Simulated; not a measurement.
# Magnetic state of MnSn2 from several starts

A self-consistent run ends on one state, which hangs on the start. Several orders of MnSn2 are therefore started and their energies compared.

Method: PBEsol; plane-wave spin-polarised DFT, collinear, default PAW files, self-consistent single point.

## Step 1: The structure

It takes space group I4/mcm (No. 140, tetragonal). The conventional cell has a = 6.659 Å, b = 6.659 Å, c = 5.447 Å, α = 90.00°, β = 90.00°, γ = 90.00°. Nearest to Mn lie 2 Mn at 2.72 Å and 8 Sn at 2.84 Å. Sn has 4 Mn at 2.84 Å and 1 Sn at 3.06 Å nearest. Farther neighbours are not listed.

As a file:

```cif
data_structure
_symmetry_space_group_name_H-M 'P 1'
_symmetry_Int_Tables_number 1
_cell_length_a 5.4395
_cell_length_b 5.4395
_cell_length_c 5.4395
_cell_angle_alpha 104.518
_cell_angle_beta 104.518
_cell_angle_gamma 119.909
_cell_volume 120.77
loop_
_atom_site_label
_atom_site_type_symbol
_atom_site_fract_x
_atom_site_fract_y
_atom_site_fract_z
_atom_site_occupancy
Mn1 Mn 0.25000 0.25000 0.00000 1
Mn2 Mn 0.75000 0.75000 0.00000 1
Sn3 Sn 0.66230 0.16230 0.82460 1
Sn4 Sn 0.16230 0.33770 0.50000 1
Sn5 Sn 0.33770 0.83770 0.17540 1
Sn6 Sn 0.83770 0.66230 0.50000 1
```

## Step 2: Start 1: ferro ++

A self-consistent run from these starting moments shows which magnetic state they lead to.

All moments start parallel, the simplest order.

input.yaml reads:

```yaml
crystal:
  lattice:
    - [-3.3295, 3.3295, 2.7235]
    - [3.3295, -3.3295, 2.7235]
    - [3.3295, 3.3295, -2.7235]
  atoms:
    - { symbol: Mn, position: [0.25, 0.25, 0.0], spin: 3.5 }
    - { symbol: Mn, position: [0.75, 0.75, 0.0], spin: 3.5 }
    - { symbol: Sn, position: [0.6623, 0.1623, 0.8246] }
    - { symbol: Sn, position: [0.1623, 0.3377, 0.5] }
    - { symbol: Sn, position: [0.3377, 0.8377, 0.1754] }
    - { symbol: Sn, position: [0.8377, 0.6623, 0.5] }
magnetization:
  spin_polarized: true
kpoints:
  mp_grid: { grid: [10, 10, 10] }
hamiltonian:
  xc: pbesol
scf:
  occupations: { method: fermi_dirac, width: 0.1 }
checkpoint:
  write: ground.run
  compress: false
  write_wavefunctions: false
  write_every: 100000
```

Command:

```bash
> dft run input.yaml --threads 4 --pin off --max-ram 8192MiB --backend cpu --events-out ev --progress --plain --runs-dir out
```

Planned after this: order 2, typed as antiferro +−; run 3 (antiferro q=(1/2,1/2,1/2) +−+−); start 4: antiferro q=(0,0,1/2) +−−+; the states side by side; check by the couplings. Settings of the main run: cutoff 420 eV, 10×10×10 k-mesh, Fermi-Dirac occupations, smearing width 0.1 eV, start orbitals atoms, PAW set soft 2.

In doubt: warnings of the run leave room for a lower electronic state (in some of the runs), so energies may not be the lowest and differences between runs may mislead.

Before running: what should come out for the largest site moment in that state?

The site moments add up to 4.73 μB, near the cell's 4.60 μB; the space between the atoms is polarised against them. Symmetry leaves 2 kinds of site among the 6 atoms, and equivalent atoms carry values of equal size. Of the runs that finished, the ferromagnetic state from the start «ferro ++» lies lowest, with moments up to 2.51 μB, 53 meV a magnetic atom below the next, an antiferromagnetic state.

| Property | Result |
| --- | --- |
| lowest state found | ferromagnetic (started as ferro ++) |
| largest site moment in that state | 2.51 μB |
| net moment a cell in that state | 4.6 μB |
| next state | antiferromagnetic, 53.4 meV a magnetic atom higher |

A coupling run on the lowest state with moments reads a negative rotation (-69 meV a cell at q = (0.10, 0.10, -0.10) of its cell, a point of a coarse mesh), so another order, collinear or not, may lie lower; for orders in the ranking the self-consistent energies outweigh this reading. The couplings rank the orders otherwise than the self-consistent runs; why was not tested. These are free energies at a smearing of 0.1 eV.

[Logs and program files are shortened in this print: banners, set-up blocks, solver, clock and traceback lines can be left out without a mark of their own.]

Wall times in the study that this comes from, which may hold more runs than are used here (PBEsol, spin-polarised, MnSn2, cutoff 420 eV), all on 4 threads of Arm Neoverse V1, shared host:

| run | atoms | k-mesh | runs | wall time |
| --- | --- | --- | --- | --- |
| SCF | 6 | 10×10×10 | 2 | 29 to 49 s each |
| SCF | 12 | 5×10×10 | 1 | 1.7 min |
| SCF | 12 | 10×10×5 | 1 | 2 min |
| SCF, exchange couplings and bands, from a saved state | 6 | 10×10×10 | 1 | 40 min |

Each time is that of one step. Some steps read the files of earlier runs, which need not all be listed here.

[Logs are printed without paths, hosts, clocks, repeated set-up lines and the standing remarks that a program may print on its own settings, such as how far it seeks lower states.]

[Hosts, paths, dates, database ids (printed as entryN), source tags and the programs' standing remarks are cut or masked in the printed files.]

[Where a cell is said to come from a database of computed structures, the database is the Materials Project.]
